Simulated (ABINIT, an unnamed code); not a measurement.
# Quasiparticle gap of SnS2 (Berndtite-2T) in ABINIT

Wanted: ground state, empty states, screening and self-energy for SnS2 (Berndtite-2T).

Main program and level: ABINIT 10.8.3; PBEsol and many-body steps on it, plane waves.

Most raw output is cut from this account.

The database entry behind the starting cell differs from later determinations by our own check (c about 0.5 % short), so it need not match the best structure at ambient conditions.

**1. Starting point**

It takes space group P-3m1 (No. 164, trigonal). Conventional cell: a = 3.639 Å, b = 3.639 Å, c = 5.868 Å, α = 90.00°, β = 90.00°, γ = 120.00°. Nearest to Sn lie 6 S at 2.56 Å. Nearest to S lie 3 Sn at 2.56 Å. Farther neighbours and most contacts between anions are not listed.

The cell and positions come from the Crystallography Open Database and are kept as given unless a step says otherwise.

**2. Ground state**

This step: ABINIT 10.8.3; DFT, PBEsol, plane waves, norm-conserving pseudopotentials.

The ground-state density comes first.

Contents of run.abi:

```
acell 3*1.0 Angstrom
rprim 
  3.639000000016 -0.000000000004 0.000000000000
  -1.819500000005 3.151466444388 0.000000000000
  0.000000000000 0.000000000000 5.868000000000
ntypat 2
znucl 50 16
natom 3
typat 1 2 2
xred 
  0.000000000000 0.000000000000 0.000000000000
  0.333333333333 0.666666666667 0.250000000000
  0.666666666667 0.333333333333 0.750000000000
pp_dirpath "pseudos"
pseudos "Sn.upf, S.upf"
ecut 38
ngkpt 6 6 4
nshiftk 1
shiftk 0 0 0
kptopt 1
chksymbreak 0
nband 22
occopt 1
tolvrs 1e-10
nstep 60
prtwf 0
optforces 0
optstress 0
indata_prefix "in"
outdata_prefix "out"
tmpdata_prefix "tmp"
```

Run with:

```bash
> OMP_NUM_THREADS=1 mpirun -n 4 abinit run.abi > log
```

It took 28 s on 4 MPI ranks of Arm Neoverse V1, shared host; peak memory 0.37 GiB.

This step gave:

```yaml
total_energy: -6625.9589 eV
gap: 1.366 eV
k_of_the_valence_top: 0, 0, 0
k_of_the_conduction_bottom: 0.5, 0, 0.25
least_direct_gap: 1.859 eV
```

The gap is indirect, with the least direct gap 0.49 eV higher.

**3. Bands along the symmetry lines**

The cheap functional maps the bands first; the places of the edges decide which points the dearer methods must see.

Contents of run.abi:

```
acell 3*1.0 Angstrom
rprim 
  3.639000000016 -0.000000000004 0.000000000000
  -1.819500000005 3.151466444388 0.000000000000
  0.000000000000 0.000000000000 5.868000000000
ntypat 2
znucl 50 16
natom 3
typat 1 2 2
xred 
  0.000000000000 0.000000000000 0.000000000000
  0.333333333333 0.666666666667 0.250000000000
  0.666666666667 0.333333333333 0.750000000000
pp_dirpath "pseudos"
pseudos "Sn.upf, S.upf"
ecut 38
iscf -2
irdden 1
kptopt 0
nkpt 75
kpt 
  0.00000000 0.00000000 0.00000000
  0.06250000 0.00000000 0.00000000
  0.12500000 0.00000000 0.00000000
  0.18750000 0.00000000 0.00000000
  0.25000000 0.00000000 0.00000000
  0.31250000 0.00000000 0.00000000
  0.37500000 0.00000000 0.00000000
  0.43750000 0.00000000 0.00000000
  0.50000000 0.00000000 0.00000000
  0.47916667 0.04166667 0.00000000
  0.45833333 0.08333333 0.00000000
  0.43750000 0.12500000 0.00000000
  0.41666666 0.16666666 0.00000000
  0.39583333 0.20833333 0.00000000
  0.37500000 0.25000000 0.00000000
  0.35416666 0.29166666 0.00000000
  0.33333333 0.33333333 0.00000000
  0.29166666 0.29166666 0.00000000
  0.25000000 0.25000000 0.00000000
  0.20833333 0.20833333 0.00000000
  0.16666666 0.16666666 0.00000000
  0.12500000 0.12500000 0.00000000
  0.08333333 0.08333333 0.00000000
  0.04166667 0.04166667 0.00000000
  0.00000000 0.00000000 0.00000000
  0.00000000 0.00000000 0.06250000
  0.00000000 0.00000000 0.12500000
  0.00000000 0.00000000 0.18750000
  0.00000000 0.00000000 0.25000000
  0.00000000 0.00000000 0.31250000
  0.00000000 0.00000000 0.37500000
  0.00000000 0.00000000 0.43750000
  0.00000000 0.00000000 0.50000000
  0.06250000 0.00000000 0.50000000
  0.12500000 0.00000000 0.50000000
  0.18750000 0.00000000 0.50000000
  0.25000000 0.00000000 0.50000000
  0.31250000 0.00000000 0.50000000
  0.37500000 0.00000000 0.50000000
  0.43750000 0.00000000 0.50000000
  0.50000000 0.00000000 0.50000000
  0.47916667 0.04166667 0.50000000
  0.45833333 0.08333333 0.50000000
  0.43750000 0.12500000 0.50000000
  0.41666666 0.16666666 0.50000000
  0.39583333 0.20833333 0.50000000
  0.37500000 0.25000000 0.50000000
  0.35416666 0.29166666 0.50000000
  0.33333333 0.33333333 0.50000000
  0.29166666 0.29166666 0.50000000
  0.25000000 0.25000000 0.50000000
  0.20833333 0.20833333 0.50000000
  0.16666666 0.16666666 0.50000000
  0.12500000 0.12500000 0.50000000
  0.08333333 0.08333333 0.50000000
  0.04166667 0.04166667 0.50000000
  0.00000000 0.00000000 0.50000000
  0.50000000 0.00000000 0.50000000
  0.50000000 0.00000000 0.43750000
  0.50000000 0.00000000 0.37500000
  0.50000000 0.00000000 0.31250000
  0.50000000 0.00000000 0.25000000
  0.50000000 0.00000000 0.18750000
  0.50000000 0.00000000 0.12500000
  0.50000000 0.00000000 0.06250000
  0.50000000 0.00000000 0.00000000
  0.33333333 0.33333333 0.50000000
  0.33333333 0.33333333 0.43750000
  0.33333333 0.33333333 0.37500000
  0.33333333 0.33333333 0.31250000
  0.33333333 0.33333333 0.25000000
  0.33333333 0.33333333 0.18750000
  0.33333333 0.33333333 0.12500000
  0.33333333 0.33333333 0.06250000
  0.33333333 0.33333333 0.00000000
istwfk *1
nband 24
nbdbuf 2
tolwfr 1e-08
nstep 40
prtwf 0
prtvol 0
indata_prefix "in"
outdata_prefix "out"
tmpdata_prefix "tmp"
```

Run time: 40 s. Hardware: 4 MPI ranks; peak memory 0.42 GiB.

This step gave:

```
gap                        : 1.322 eV
k of the valence top       : 0.0417, 0.0417, 0
k of the conduction bottom : 0.5, 0, 0.3125
least direct gap           : 1.859 eV
```

The gap is 1.322 eV, −0.044 eV from the run before at this level.

Electronic bands along the path, in eV, zero at the top of the highest filled band:

```
    point  band 14  band 15  band 16  band 17  band 18  band 19  band 20  band 21
        Γ    -0.68    -0.40    -0.40    -0.01     1.85     3.50     5.33     5.33
  halfway    -2.25    -1.93    -0.21    -0.17     2.53     4.57     6.08     6.20
        M    -2.82    -2.63    -1.10    -0.32     1.63     4.33     5.76     6.03
  halfway    -3.28    -2.78    -1.24    -1.15     2.03     5.70     5.92     6.67
        K    -3.66    -3.31    -1.48    -1.48     1.94     6.91     6.91     7.67
  halfway    -3.39    -1.34    -1.22    -0.17     2.73     5.61     5.66     6.36
        Γ    -0.68    -0.40    -0.40    -0.01     1.85     3.50     5.33     5.33
  halfway    -0.73    -0.73    -0.32    -0.32     2.57     3.54     5.19     5.19
        A    -0.77    -0.77    -0.26    -0.26     3.05     3.58     5.06     5.06
  halfway    -1.78    -1.67    -1.37    -0.43     2.27     5.02     6.17     6.33
        L    -2.46    -1.87    -0.78    -0.68     1.40     4.55     5.40     6.22
  halfway    -3.54    -2.66    -0.60    -0.42     2.30     5.07     5.81     6.18
        H    -4.19    -3.70    -0.38    -0.38     3.02     5.24     5.24     6.99
  halfway    -2.69    -1.81    -0.90    -0.80     2.71     5.24     6.25     6.33
        A    -0.77    -0.77    -0.26    -0.26     3.05     3.58     5.06     5.06
jump to L    -2.46    -1.87    -0.78    -0.68     1.40     4.55     5.40     6.22
  halfway    -2.55    -2.43    -0.76    -0.50     1.36     4.42     6.10     6.42
        M    -2.82    -2.63    -1.10    -0.32     1.63     4.33     5.76     6.03
jump to H    -4.19    -3.70    -0.38    -0.38     3.02     5.24     5.24     6.99
  halfway    -3.96    -3.51    -0.92    -0.92     2.45     6.00     6.00     7.34
        K    -3.66    -3.31    -1.48    -1.48     1.94     6.91     6.91     7.67
```

**4. Empty states on the mesh, 3×3×2 mesh, 237 bands**

The sums over transitions need many empty states on a uniform mesh; this step solves for them.

Contents of run.abi:

```
acell 3*1.0 Angstrom
rprim 
  3.639000000016 -0.000000000004 0.000000000000
  -1.819500000005 3.151466444388 0.000000000000
  0.000000000000 0.000000000000 5.868000000000
ntypat 2
znucl 50 16
natom 3
typat 1 2 2
xred 
  0.000000000000 0.000000000000 0.000000000000
  0.333333333333 0.666666666667 0.250000000000
  0.666666666667 0.333333333333 0.750000000000
pp_dirpath "pseudos"
pseudos "Sn.upf, S.upf"
ecut 38
ngkpt 3 3 2
nshiftk 1
shiftk 0 0 0
kptopt 1
chksymbreak 0
iscf -2
irdden 1
istwfk *1
nband 237
nbdbuf 20
tolwfr 1e-09
nstep 60
prtvol 0
indata_prefix "in"
outdata_prefix "out"
tmpdata_prefix "tmp"
```

The job ended after 1.9 min (4 MPI ranks; peak memory 0.44 GiB).

Numbers from this step:

```yaml
gap: 1.819 eV
k_of_the_valence_top: 0, 0, 0
k_of_the_conduction_bottom: 0.3333, 0, 0.5
least_direct_gap: 1.859 eV
k_points_computed: 6
lowest_point_of_the_top_converged_band_above_the_valence_top: 109.3558 eV
```

On this mesh the gap is 1.819 eV. The earlier step found 1.366 eV, so this mesh misses an edge.

**5. Screening, 3×3×2 mesh, 217 bands, screening to 217.7 eV**

The RPA dielectric matrix is built and inverted for each q.

This step: RPA screening on PBEsol, plane waves, norm-conserving pseudopotentials.

Changes to run.abi since step 4:

```diff
@@ -21,10 +21,11 @@
 chksymbreak 0
-iscf -2
-irdden 1
 istwfk *1
-nband 237
-nbdbuf 20
-tolwfr 1e-09
-nstep 60
-prtvol 0
+occopt 1
+irdwfk 1
+optdriver 3
+nband 217
+ecuteps 8
+inclvkb 2
+awtr 1
+symchi 1
 indata_prefix "in"
```

Elapsed: 68 s, on 4 MPI ranks; peak memory 1.2 GiB; 4.5 min of CPU time.

Numbers from this step:

| Property | Result |
| --- | --- |
| ε∞ with local fields, on this mesh, along the program's q direction | 11.89 |
| the same without local fields | 13.78 |
| plasma frequency | 26.39 eV |
| plane waves in the screening matrix | 513 |

Local fields lower ε∞ by 14 %. On a Γ-centred mesh this coarse the value itself is usually too large, while a short band sum pulls it down.

**6. Self-energy, 3×3×2 mesh, 217 bands, screening to 217.7 eV**

The self-energy is evaluated for the states that the input lists, and the levels follow from it, in one-shot runs by the linearised quasiparticle equation.

This step: G0W0 on PBEsol, plane waves, norm-conserving pseudopotentials.

Changes to run.abi since step 5:

```diff
@@ -24,8 +24,17 @@
 irdwfk 1
-optdriver 3
+optdriver 4
 nband 217
+gwcalctyp 0
+ecutsigx 38
+symsigma 1
+nkptgw 2
+kptgw 
+  0.0000000000 0.0000000000 0.0000000000
+  0.3333333333 0.0000000000 0.5000000000
+bdgw 
+  15 19
+  16 19
 ecuteps 8
-inclvkb 2
-awtr 1
-symchi 1
+irdscr 1
+ppmodel 1
 indata_prefix "in"
```

The job ended after 55 s (4 MPI ranks; peak memory 1.4 GiB; 3.7 min of CPU time).

This step gave:

```yaml
g0w0_gap_on_the_points_computed: 2.83 eV
starting_gap_on_the_mesh: 1.819 eV
k_of_the_valence_top: 0, 0, 0
k_of_the_conduction_bottom: 0.3333, 0, 0.5
z_at_the_valence_top: 0.771
z_at_the_conduction_bottom: 0.794
least_direct_g0w0_gap_on_the_computed_points: 2.893 eV
```

The gap on the mesh goes from 1.82 eV to 2.83 eV, a correction of +1.01 eV. The start differs from the 1.37 eV found before because the two sample other k points.

Limits: finite bands, cutoff and mesh; no spin-orbit coupling; coarse k mesh. v1 is the top filled band, c1 the lowest empty one. Levels before and after the correction, in eV, zero at the valence-band top of each column:

```
           conduction bottom  valence top
Kohn-Sham               1.82         0.00
     G0W0               2.83         0.00
```

```
                      level  energy (eV)
Kohn-Sham           Γ v3-v2       -0.389
Kohn-Sham              Γ v1        0.000
Kohn-Sham              Γ c1        1.859
Kohn-Sham              Γ c2        3.508
Kohn-Sham  (0.333 0 0.5) v2       -1.100
Kohn-Sham  (0.333 0 0.5) v1       -0.550
Kohn-Sham  (0.333 0 0.5) c1        1.819
Kohn-Sham  (0.333 0 0.5) c2        4.846
     G0W0           Γ v3-v2       -0.345
     G0W0              Γ v1        0.000
     G0W0              Γ c1        2.893
     G0W0              Γ c2        4.577
     G0W0  (0.333 0 0.5) v2       -1.103
     G0W0  (0.333 0 0.5) v1       -0.524
     G0W0  (0.333 0 0.5) c1        2.830
     G0W0  (0.333 0 0.5) c2        5.850
```

**7. Where the time went**

Times are wall times on 4 MPI ranks of Arm Neoverse V1, shared host, good to a factor of about two.

```
                          step     time  share  memory (GiB)
                  ground state     28 s    9 %          0.37
bands along the symmetry lines     40 s   13 %          0.42
      empty states on the mesh  1.9 min   37 %          0.44
                     screening     68 s   22 %           1.2
                   self-energy     55 s   18 %           1.4
```

**8. What came out**

| Item | Value |
| --- | --- |
| PBEsol gap | 1.32 eV, indirect |
| G0W0 gap on the mesh | 2.83 eV |
| G0W0 gap over the zone (rigid shift) | 2.33 eV |
| GW settings | 3×3×2 mesh, 217 bands, screening to 217.7 eV, Godby-Needs plasmon pole |
| known limits | not at the basis limit; no spin-orbit coupling; coarse k mesh |

What this shows: G0W0 moves the gap on the mesh from 1.82 eV to 2.83 eV (+1.01 eV), with Z of 0.77 and 0.79 at the edges. The mesh misses the band edges by 0.50 eV in all; a rigid shift gives 2.33 eV for the zone. Local fields lower the RPA ε∞ on this mesh from 13.78 to 11.89; a Γ-centred mesh this coarse tends to raise both, most where the direct gap is narrow, while a short band sum lowers them. Only 2 of the mesh's irreducible points were corrected, so a valley elsewhere could overtake. The dearest step here is «empty states on the mesh». Bands and cutoff are finite, so the gap is not at the basis limit. The miss can reach some tenths of an eV and take either sign; the mesh is an error of its own. In the G0W0 run levels were corrected at 2 k points alone, so a gap called «on the mesh» is the least over those, and an edge elsewhere would be missed. A denser mesh or path gives a starting gap of 1.32 eV: the GW mesh misses a band edge, so its gaps are not the fundamental one. The 3×3×2 mesh is coarse for this cell, which bears on the long-range parts of exchange and screening. The many-body steps are scalar-relativistic: spin-orbit coupling is not in them.

[Paths, hosts, dates, memory and timing lines, banners, echoed tables and standing remarks are left out of the program output.]

[Logs are printed without paths, hosts, clocks, repeated set-up lines and the standing remarks that a program may print on its own settings, such as how far it seeks lower states.]

[Runs of the session that timed out or met a known fault of the program may be left out.]

[Hosts, paths, dates, database ids (printed as entryN), source tags and the programs' standing remarks are cut or masked in the printed files.]

[G0W0 gaps are taken among the corrected bands and points alone; a level outside them can change the order at an edge.]

[Where the unnamed code stands beside ABINIT at settings called matched, ABINIT's density can come from a denser mesh and the files from another edition; pairs whose starting gaps differed by over 0.03 eV were left out, so agreement reads better than it is.]
